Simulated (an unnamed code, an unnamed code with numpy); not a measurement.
# Electron–phonon renormalisation of the gap of BAs, part 4 of 5

Aim: by how much do lattice vibrations shift the gap of BAs at 0 K and on heating?

unnamed code; DFT LDA, scalar-relativistic, plane waves, PAW.

So far, gap on the ground-state mesh (eV): step 2 (the cell as tabulated) 1.13; step 3 (effective masses) 1.13; step 6 (frozen phonon, amplitude 0.15743 amu½ Å) 0.747; step 9 (phonons, k-mesh 10×10×10, q mesh 2×2×2) 1.13. Also highest frequency (cm⁻¹): step 9 718.

**13. The gap's renormalisation, supercell 2×2×2, supercell k mesh 3×3×3**

Each thermal configuration displaces all atoms of the supercell along all modes at once, with r.m.s. amplitudes and random signs, and is paired with its mirror image. A pair's edges are averaged and taken against the cell at rest. The pairs give the spread. Only the first pair of displaced runs is shown.

This step: DFT LDA, scalar-relativistic, plane waves, PAW (unnamed code with numpy post-processing).

Numbers from this step:

| Item | Value |
| --- | --- |
| gap at rest | 1.126 eV |
| modes left out | 0 |
| atoms | 16 |
| zero point renormalisation | -78.9 meV |
| Fröhlich term left out | -1.1 meV at 0 K: isotropic Froehlich term of the waves longer than the supercell, not in the shifts above |

Fixed cell; edges from the mean electrostatic potential; means over the degenerate sets; no Froehlich term for waves longer than the supercell; rows above 0 K are left out, by a rule for cells under 30 atoms. Renormalisation, by row:

| T (K) | pairs of lines | gap shift (meV) | standard error (meV) | valence edge (meV) | conduction edge (meV) | potential energy (meV/atom) | harmonic value (meV/atom) | pressure change (GPa) |
| --- | --- | --- | --- | --- | --- | --- | --- | --- |
| 0 | 6 | -78.9 | 3.1 | 34.4 | -44.5 | 39.39 | 39.33 | 0.69 |

**14. Phonons, k-mesh 12×12×12, q mesh 3×3×3**

This step: DFT LDA, scalar-relativistic, plane waves, PAW (unnamed code).

System of this step: BAs. The structure is cubic, space group F-43m (No. 216). The conventional cell has a = 4.777 Å, b = 4.777 Å, c = 4.777 Å, α = 90.00°, β = 90.00°, γ = 90.00°. B has 4 As at 2.07 Å nearest. Nearest to As lie 4 B at 2.07 Å. Farther neighbours are not listed.

The input, input.yaml:

```yaml
crystal:
  lattice:
    - [0.0, 2.3885, 2.3885]
    - [2.3885, 0.0, 2.3885]
    - [2.3885, 2.3885, 0.0]
  atoms:
    - { symbol: B, position: [0.0, 0.0, 0.0] }
    - { symbol: As, position: [0.75, 0.75, 0.75] }
kpoints:
  mp_grid: { grid: [12, 12, 12] }
hamiltonian:
  xc: lda
scf:
  occupations: { method: fixed }
output:
  eigenvalues: true
phonons:
  method: dfpt
  qmesh: [3, 3, 3]
  temperatures: { t_max: 1000, t_step: 50 }
  qpath:
    path:
      - [[0.0, 0.0, 0.0], [-0.5, -0.5, 0.0], [-0.375, -0.375, 0.25]]
      - [[-0.375, 0.0, 0.375], [0.0, 0.0, 0.0], [0.0, 0.0, 0.5], [-0.5, -0.25, 0.25], [-0.5, -0.5, 0.0]]
    npoints: 10
```

The run is started by

```sh
$ dft run input.yaml --threads 8 --pin off --max-ram 16384MiB --backend cpu --events-out ev --progress --plain --runs-dir out
```

Numbers of over 12 decimals in the logs are rounded to 6 here.

What it wrote:

```text
[...]
Crystal: 2 atoms, lattice volume = 27.252 Å³
Basis set: ecut = 420 eV, 531 PW (Γ), exchange–correlation on 48×48×48 points (8 copies of the dense FFT grid, shifted against one another)
Bands: 13, of which v1, the nominal top of the filled ones, is band 9 counted from 1 (8 counted from 0)
Symmetry: 24 space group operations
k-points: 72 of 1728 (time reversal used)
[...]
optical modes at Γ + LO–TO along q̂ = [0.0000, 1.0000, 0.0000]:
      ω (cm⁻¹)  modes    IR ((D/Å)²/amu)
        680.14      2             1.0250
        683.16      1             0.5125
  optical modes at Γ + LO–TO along q̂ = [0.0000, 0.0000, 1.0000]:
      ω (cm⁻¹)  modes    IR ((D/Å)²/amu)
        680.14      2             1.0250
        683.16      1             0.5125
--- Phonons (arbitrary-q DFPT): 4 irreducible q on the 3×3×3 mesh ---
[...]
interpolated dispersion: 63 rows × 6 modes
[...]
[key lines of the parts left out:]
SCF converged after 8 iterations
Free energy (F): -4923.519503 eV
Fermi energy:    10.840423 eV
```

Run time: 41 s. Hardware: 8 threads of Intel Xeon at 2.70GHz, shared host; peak memory 1.2 GiB.

**15. Reference at rest, 54 atoms**

System of this step: BAs. The cell holds 54 atoms: 27 B and 27 As. Cell: a = 10.134 Å, b = 10.134 Å, c = 10.134 Å, α = 60.0°, β = 60.0°, γ = 60.0°. It derives from BAs, repeated 3×3×3.

The input, input.yaml:

```yaml
crystal:
  lattice:
    - [0.0, 7.1655, 7.1655]
    - [7.1655, 0.0, 7.1655]
    - [7.1655, 7.1655, 0.0]
  atoms:
    - { symbol: B, position: [0.0, 0.0, 0.0] }
    - { symbol: B, position: [0.3333333333, 0.0, 0.0] }
    - { symbol: B, position: [0.6666666667, 0.0, 0.0] }
    - { symbol: B, position: [0.0, 0.3333333333, 0.0] }
    - { symbol: B, position: [0.3333333333, 0.3333333333, 0.0] }
    - { symbol: B, position: [0.6666666667, 0.3333333333, 0.0] }
    - { symbol: B, position: [0.0, 0.6666666667, 0.0] }
    - { symbol: B, position: [0.3333333333, 0.6666666667, 0.0] }
    - { symbol: B, position: [0.6666666667, 0.6666666667, 0.0] }
    - { symbol: B, position: [0.0, 0.0, 0.3333333333] }
    - { symbol: B, position: [0.3333333333, 0.0, 0.3333333333] }
    - { symbol: B, position: [0.6666666667, 0.0, 0.3333333333] }
    - { symbol: B, position: [0.0, 0.3333333333, 0.3333333333] }
    - { symbol: B, position: [0.3333333333, 0.3333333333, 0.3333333333] }
    - { symbol: B, position: [0.6666666667, 0.3333333333, 0.3333333333] }
    - { symbol: B, position: [0.0, 0.6666666667, 0.3333333333] }
    - { symbol: B, position: [0.3333333333, 0.6666666667, 0.3333333333] }
    - { symbol: B, position: [0.6666666667, 0.6666666667, 0.3333333333] }
    - { symbol: B, position: [0.0, 0.0, 0.6666666667] }
    - { symbol: B, position: [0.3333333333, 0.0, 0.6666666667] }
    - { symbol: B, position: [0.6666666667, 0.0, 0.6666666667] }
    - { symbol: B, position: [0.0, 0.3333333333, 0.6666666667] }
    - { symbol: B, position: [0.3333333333, 0.3333333333, 0.6666666667] }
    - { symbol: B, position: [0.6666666667, 0.3333333333, 0.6666666667] }
    - { symbol: B, position: [0.0, 0.6666666667, 0.6666666667] }
    - { symbol: B, position: [0.3333333333, 0.6666666667, 0.6666666667] }
    - { symbol: B, position: [0.6666666667, 0.6666666667, 0.6666666667] }
    - { symbol: As, position: [0.25, 0.25, 0.25] }
    - { symbol: As, position: [0.5833333333, 0.25, 0.25] }
    - { symbol: As, position: [0.9166666667, 0.25, 0.25] }
    - { symbol: As, position: [0.25, 0.5833333333, 0.25] }
    - { symbol: As, position: [0.5833333333, 0.5833333333, 0.25] }
    - { symbol: As, position: [0.9166666667, 0.5833333333, 0.25] }
    - { symbol: As, position: [0.25, 0.9166666667, 0.25] }
    - { symbol: As, position: [0.5833333333, 0.9166666667, 0.25] }
    - { symbol: As, position: [0.9166666667, 0.9166666667, 0.25] }
    - { symbol: As, position: [0.25, 0.25, 0.5833333333] }
    - { symbol: As, position: [0.5833333333, 0.25, 0.5833333333] }
    - { symbol: As, position: [0.9166666667, 0.25, 0.5833333333] }
    - { symbol: As, position: [0.25, 0.5833333333, 0.5833333333] }
    - { symbol: As, position: [0.5833333333, 0.5833333333, 0.5833333333] }
    - { symbol: As, position: [0.9166666667, 0.5833333333, 0.5833333333] }
    - { symbol: As, position: [0.25, 0.9166666667, 0.5833333333] }
    - { symbol: As, position: [0.5833333333, 0.9166666667, 0.5833333333] }
    - { symbol: As, position: [0.9166666667, 0.9166666667, 0.5833333333] }
    - { symbol: As, position: [0.25, 0.25, 0.9166666667] }
    - { symbol: As, position: [0.5833333333, 0.25, 0.9166666667] }
    - { symbol: As, position: [0.9166666667, 0.25, 0.9166666667] }
    - { symbol: As, position: [0.25, 0.5833333333, 0.9166666667] }
    - { symbol: As, position: [0.5833333333, 0.5833333333, 0.9166666667] }
    - { symbol: As, position: [0.9166666667, 0.5833333333, 0.9166666667] }
    - { symbol: As, position: [0.25, 0.9166666667, 0.9166666667] }
    - { symbol: As, position: [0.5833333333, 0.9166666667, 0.9166666667] }
    - { symbol: As, position: [0.9166666667, 0.9166666667, 0.9166666667] }
kpoints:
  mp_grid: { grid: [2, 2, 2] }
hamiltonian:
  xc: lda
scf:
  occupations: { method: gaussian, width: 0.01 }
  n_extra_bands: 13
output:
  stress: true
  eigenvalues: true
  eigenstates:
    kpoints:
      - [0.0, 0.0, 0.0]
      - [0.0, 0.200867123, 0.200867123]
      - [0.200867123, 0.0, 0.200867123]
      - [0.200867123, 0.200867123, 0.0]
```

What it wrote:

```text
[...]
Crystal: 54 atoms, lattice volume = 735.816 Å³
Basis set: ecut = 420 eV, 14331 PW (Γ)
Bands: 256, of which v1, the nominal top of the filled ones, is band 243 counted from 1 (242 counted from 0)
Symmetry: 648 space group operations
[...]
k-points: 3 of 8
[...]
0.000000       0.000000      -3.895464
  P = ⅓ Tr σ = -3.8955 GPa (-38.955 kbar)
--- Band table (eV) ---
  k-point 0: bands = [... 239 lower, 9.3357, 10.8467, 10.8467, 10.8467, 12.0745, 12.0745, 12.0745, 12.0745, ... 9 higher]
  k-point 1: bands = [... 239 lower, 10.1668, 10.1668, 10.1668, 10.1668, 12.6302, 12.6302, 12.6302, 12.6302, ... 9 higher]
  k-point 2: bands = [... 239 lower, 9.9589, 9.9589, 9.9589, 9.9589, 12.1828, 12.2733, 13.0457, 13.0457, ... 9 higher]
[key lines of the parts left out:]
SCF converged after 7 iterations
Free energy (F): -132934.508562 eV
Fermi energy:    11.460559 eV
```

It took 25 s on 8 threads; peak memory 5.1 GiB.

From the run's Fermi level; bands 1 to 243 are filled. Levels at the listed points:

| k1 | k2 | k3 | band 241 (eV) | band 242 (eV) | band 243 (eV) | band 244 (eV) | band 245 (eV) | band 246 (eV) |
| --- | --- | --- | --- | --- | --- | --- | --- | --- |
| 0 | 0 | 0 | -0.6139 | -0.6139 | -0.6139 | 0.6139 | 0.6139 | 0.6139 |
| 0 | 0.2009 | 0.2009 | -1.096 | -1.044 | -1.044 | 0.5118 | 0.9008 | 1.141 |
| 0.2009 | 0 | 0.2009 | -1.096 | -1.044 | -1.044 | 0.5118 | 0.9008 | 1.141 |
| 0.2009 | 0.2009 | 0 | -1.096 | -1.044 | -1.044 | 0.5118 | 0.9008 | 1.141 |

The run ends at a pressure of -3.90 GPa.

**16. The gap's renormalisation, supercell 3×3×3, supercell k mesh 2×2×2**

This step: DFT LDA, scalar-relativistic, plane waves, PAW (unnamed code with numpy post-processing).

Numbers from this step:

| Property | Result |
| --- | --- |
| atoms | 54 |
| zero point renormalisation | -92 meV |
| Fröhlich term left out | -1 meV at 0 K: isotropic Froehlich term of the waves longer than the supercell, not in the shifts above |

Fixed cell; edges from the mean electrostatic potential; means over the degenerate sets; no Froehlich term for waves longer than the supercell. Renormalisation, by row:

| T (K) | pairs of lines | gap shift (meV) | standard error (meV) | valence edge (meV) | conduction edge (meV) | potential energy (meV/atom) | harmonic value (meV/atom) | pressure change (GPa) |
| --- | --- | --- | --- | --- | --- | --- | --- | --- |
| 0 | 4 | -92 | 3.3 | 38.7 | -53.3 | 39.93 | 39.79 | 0.72 |
| 300 | 4 | -103.4 | 5 | 39.8 | -63.6 | 53.49 | 53.51 | 0.81 |
| 600 | 4 | -147.2 | 7.7 | 52.7 | -94.4 | 84.31 | 84.62 | 1.17 |

**17. Another volume, V/V0 0.985**

A slightly different volume, for the modes' and the gap's change with it.

This step: DFT LDA, scalar-relativistic, plane waves, PAW (unnamed code).

System of this step: BAs. Symmetry: F-43m, No. 216, cubic system. The conventional cell has a = 4.753 Å, b = 4.753 Å, c = 4.753 Å, α = 90.00°, β = 90.00°, γ = 90.00°. Nearest to B lie 4 As at 2.06 Å. Nearest to As lie 4 B at 2.06 Å. Farther neighbours are not listed.

The input, input.yaml:

```yaml
crystal:
  lattice:
    - [0.0, 2.3764972849, 2.3764972849]
    - [2.3764972849, 0.0, 2.3764972849]
    - [2.3764972849, 2.3764972849, 0.0]
  atoms:
    - { symbol: B, position: [0.0, 0.0, 0.0] }
    - { symbol: As, position: [0.75, 0.75, 0.75] }
kpoints:
  mp_grid: { grid: [12, 12, 12] }
hamiltonian:
  xc: lda
scf:
  occupations: { method: fixed }
output:
  forces: true
  stress: true
  eigenvalues: true
```

What it wrote:

```text
[...]
Crystal: 2 atoms, lattice volume = 26.844 Å³
Basis set: ecut = 420 eV, 531 PW (Γ)
Bands: 13, of which v1, the nominal top of the filled ones, is band 9 counted from 1 (8 counted from 0)
Symmetry: 24 space group operations
[...]
k-points: 72 of 1728 (time reversal used)
[...]
SCF iter   1: F=—  HF=-4923.531774 eV  |F-HF|=—  |Δ(HF+E_count)|=         —  Δρ=7.21e-3  dr2=1.40e-2  ethr=1.77e-3  ⟨swp⟩=4.4  Hψ=4689  notcnv=0  defer=99
[...]
SCF iter   6: F=-4923.526963 eV  HF=-4923.526963 eV  |F-HF|=4.15e-10  |Δ(HF+E_count)|=   1.66e-8  Δρ=5.76e-6  dr2=3.09e-9  ethr=5.56e-10  ⟨swp⟩=5.6  Hψ=4064  notcnv=0
SCF 1 converged in 6 iterations: F = -4923.526963 eV  dr2 = 3.09e-9
[...]
SCF converged after 6 iterations
Free energy (F): -4923.526963 eV
[...]
Internal energy: -4923.526963 eV  (E = F + TS)
E sigma→0 (E₀):  -4923.526963 eV
Fermi energy:    11.082227 eV
[...]
--- Stress (GPa, compression-positive) ---
       -1.885295       0.000000      -0.000000
       -0.000000      -1.885295       0.000000
       -0.000000       0.000000      -1.885295
  P = ⅓ Tr σ = -1.8853 GPa (-18.853 kbar)
--- Band table (eV; the first three rows and the last of 72) ---
  k-point 0: bands = [... 5 lower, -4.4467, 11.0822, 11.0822, 11.0822, 14.3549, 14.3549, 14.3549, 15.9224]
  k-point 1: bands = [... 5 lower, -4.3314, 10.0420, 10.8602, 10.8602, 14.5129, 14.6465, 14.6465, 16.5287]
  k-point 2: bands = [... 5 lower, -3.9892, 8.1110, 10.3916, 10.3916, 14.4139, 15.2513, 15.2513, 17.8136]
  k-point 71: bands = [... 5 lower, -0.0864, 3.0904, 5.4937, 5.7941, 16.2872, 17.0203, 17.8242, 18.2272]
```

Elapsed: 0.93 s, on 8 threads; peak memory 0.36 GiB; 3.5 s of CPU time.

This step gave:

- free energy: -4923.5270 eV
- pressure: -1.885 GPa
- energy per atom: -2461.7635 eV
- volume per atom: 13.42 Å³
- gap on the ground-state mesh: 1.122 eV
- direct gap on the ground-state mesh: 3.273 eV

The run ends at a pressure of -1.89 GPa.

**18. Band edges at this volume, V/V0 0.985**

input.yaml, the sections that differ from step 17:

```yaml
scf:
  occupations: { method: gaussian, width: 0.01 }
  n_extra_bands: 8
output:
  eigenvalues: true
  eigenstates: { kpoints: [[0.0, 0.0, 0.0], [0.0, 0.400289041, 0.400289041]] }
checkpoint:
  read: start.run
  write: ck
  compress: false
  write_wavefunctions: false
  write_every: 100000
# crystal, kpoints, hamiltonian: as in step 17
```

What it wrote:

```text
[...]
Crystal: 2 atoms, lattice volume = 26.844 Å³
Basis set: ecut = 420 eV, 531 PW (Γ)
Bands: 17, of which v1, the nominal top of the filled ones, is band 9 counted from 1 (8 counted from 0)
Symmetry: 24 space group operations
[...]
k-points: 72 of 1728 (time reversal used)
[...]
SCF iter   2: F=-4923.526963 eV  HF=-4923.526963 eV  |F-HF|=2.18e-10  |Δ(HF+E_count)|=   1.18e-8  Δρ=2.91e-6  dr2=8.10e-10  ethr=1.69e-11  ⟨swp⟩=3.6  Hψ=3315  notcnv=0
SCF 1 converged in 2 iterations: F = -4923.526963 eV  dr2 = 8.10e-10
[...]
SCF converged after 2 iterations
Free energy (F): -4923.526963 eV
[...]
Internal energy: -4923.526963 eV  (E = F + TS)
E sigma→0 (E₀):  -4923.526963 eV
Fermi energy:    11.643381 eV
[...]
--- Band table (eV; the first three rows and the last of 72) ---
  k-point 0: bands = [... 5 lower, -4.4467, 11.0822, 11.0822, 11.0822, 14.3549, 14.3549, 14.3549, 15.9224, ... 4 higher]
  k-point 1: bands = [... 5 lower, -4.3314, 10.0420, 10.8601, 10.8601, 14.5129, 14.6465, 14.6465, 16.5287, ... 4 higher]
  k-point 2: bands = [... 5 lower, -3.9892, 8.1110, 10.3916, 10.3916, 14.4139, 15.2513, 15.2513, 17.8135, ... 4 higher]
  k-point 71: bands = [... 5 lower, -0.0865, 3.0904, 5.4937, 5.7941, 16.2872, 17.0203, 17.8242, 18.2271, ... 4 higher]
```

It took 1.2 s on 8 threads; peak memory 0.38 GiB.

From the run's Fermi level; bands 1 to 9 are filled. Levels at the listed points:

| k1 | k2 | k3 | band 7 (eV) | band 8 (eV) | band 9 (eV) | band 10 (eV) | band 11 (eV) | band 12 (eV) |
| --- | --- | --- | --- | --- | --- | --- | --- | --- |
| 0 | 0 | 0 | -0.5612 | -0.5612 | -0.5612 | 2.712 | 2.712 | 2.712 |
| 0 | 0.4003 | 0.4003 | -7.869 | -4.466 | -4.466 | 0.5552 | 1.628 | 9.876 |

**19. Phonons, k-mesh 12×12×12, q mesh 3×3×3 (run 2)**

input.yaml, the sections that differ from step 18:

```yaml
scf:
  occupations: { method: fixed }
output:
  eigenvalues: true
phonons:
  method: dfpt
  qmesh: [3, 3, 3]
  temperatures: { t_max: 1000, t_step: 50 }
  qpath:
    path:
      - [[0.0, 0.0, 0.0], [-0.5, -0.5, 0.0], [-0.375, -0.375, 0.25]]
      - [[-0.375, 0.0, 0.375], [0.0, 0.0, 0.0], [0.0, 0.0, 0.5], [-0.5, -0.25, 0.25], [-0.5, -0.5, 0.0]]
    npoints: 10
# crystal, kpoints, hamiltonian: as in step 18
# checkpoint: removed
```

What it wrote:

```text
[...]
Crystal: 2 atoms, lattice volume = 26.844 Å³
Basis set: ecut = 420 eV, 531 PW (Γ), exchange–correlation on 48×48×48 points (8 copies of the dense FFT grid, shifted against one another)
Bands: 13, of which v1, the nominal top of the filled ones, is band 9 counted from 1 (8 counted from 0)
Symmetry: 24 space group operations
k-points: 72 of 1728 (time reversal used)
[...]
optical modes at Γ + LO–TO along q̂ = [0.0000, 1.0000, 0.0000]:
      ω (cm⁻¹)  modes    IR ((D/Å)²/amu)
        690.66      2             1.2288
        694.30      1             0.6144
  optical modes at Γ + LO–TO along q̂ = [0.0000, 0.0000, 1.0000]:
      ω (cm⁻¹)  modes    IR ((D/Å)²/amu)
        690.66      2             1.2288
        694.30      1             0.6144
--- Phonons (arbitrary-q DFPT): 4 irreducible q on the 3×3×3 mesh ---
[...]
interpolated dispersion: 63 rows × 6 modes
[...]
[key lines of the parts left out:]
SCF converged after 8 iterations
Free energy (F): -4923.526963 eV
Fermi energy:    11.082216 eV
```

Elapsed: 51 s, on 8 threads; peak memory 1.2 GiB; 4.9 min of CPU time.

**20. Another volume, V/V0 1.015**

A slightly different volume, for the modes' and the gap's change with it.

The cell differs from the one that the last finished run ended in (a 3.361 → 3.395 Å, b 3.361 → 3.395 Å, c 3.361 → 3.395 Å).

input.yaml, the sections that differ from step 19:

```yaml
crystal:
  lattice:
    - [0.0, 2.4003832802, 2.4003832802]
    - [2.4003832802, 0.0, 2.4003832802]
    - [2.4003832802, 2.4003832802, 0.0]
  atoms:
    - { symbol: B, position: [0.0, 0.0, 0.0] }
    - { symbol: As, position: [0.75, 0.75, 0.75] }
output:
  forces: true
  stress: true
  eigenvalues: true
# kpoints, hamiltonian, scf: as in step 19
# phonons: removed
```

What it wrote:

```text
[...]
Crystal: 2 atoms, lattice volume = 27.661 Å³
Basis set: ecut = 420 eV, 537 PW (Γ)
Bands: 13, of which v1, the nominal top of the filled ones, is band 9 counted from 1 (8 counted from 0)
Symmetry: 24 space group operations
[...]
k-points: 72 of 1728 (time reversal used)
[...]
--- Band table (eV; the first three rows and the last of 72) ---
  k-point 0: bands = [... 5 lower, -4.6523, 10.6053, 10.6053, 10.6053, 13.8398, 13.8398, 13.8398, 15.0636]
  k-point 1: bands = [... 5 lower, -4.5401, 9.5769, 10.3910, 10.3910, 13.9480, 14.1218, 14.1218, 15.7228]
  k-point 2: bands = [... 5 lower, -4.2075, 7.6823, 9.9368, 9.9368, 13.7977, 14.7106, 14.7106, 17.0694]
  k-point 71: bands = [... 5 lower, -0.4616, 2.7484, 5.1985, 5.4920, 15.7995, 16.3771, 17.2784, 17.5601]
[key lines of the parts left out:]
SCF converged after 6 iterations
Free energy (F): -4923.507051 eV
Fermi energy:    10.605318 eV
P = ⅓ Tr σ = -5.8127 GPa (-58.127 kbar)
```

It took 0.8 s on 8 threads; peak memory 0.37 GiB; 3.2 s of CPU time.

Numbers from this step:

```yaml
free_energy: -4923.5071 eV
pressure: -5.813 GPa
energy_per_atom: -2461.7535 eV
volume_per_atom: 13.83 Å³
gap_on_the_ground_state_mesh: 1.149 eV
direct_gap_on_the_ground_state_mesh: 3.234 eV
```

For the gap on the ground-state mesh, step 17 gave 1.12 eV; this run, with V/V0 1.015, gives 1.15 eV.

(Continued in part 5 of 5.)

[Launcher and loader lines and one remark on files are left out of these logs.]

[Logs are printed without paths, hosts, clocks, repeated set-up lines and the standing remarks that a program may print on its own settings, such as how far it seeks lower states.]

[Hosts, paths, dates, database ids (printed as entryN), source tags and the programs' standing remarks are cut or masked in the printed files.]
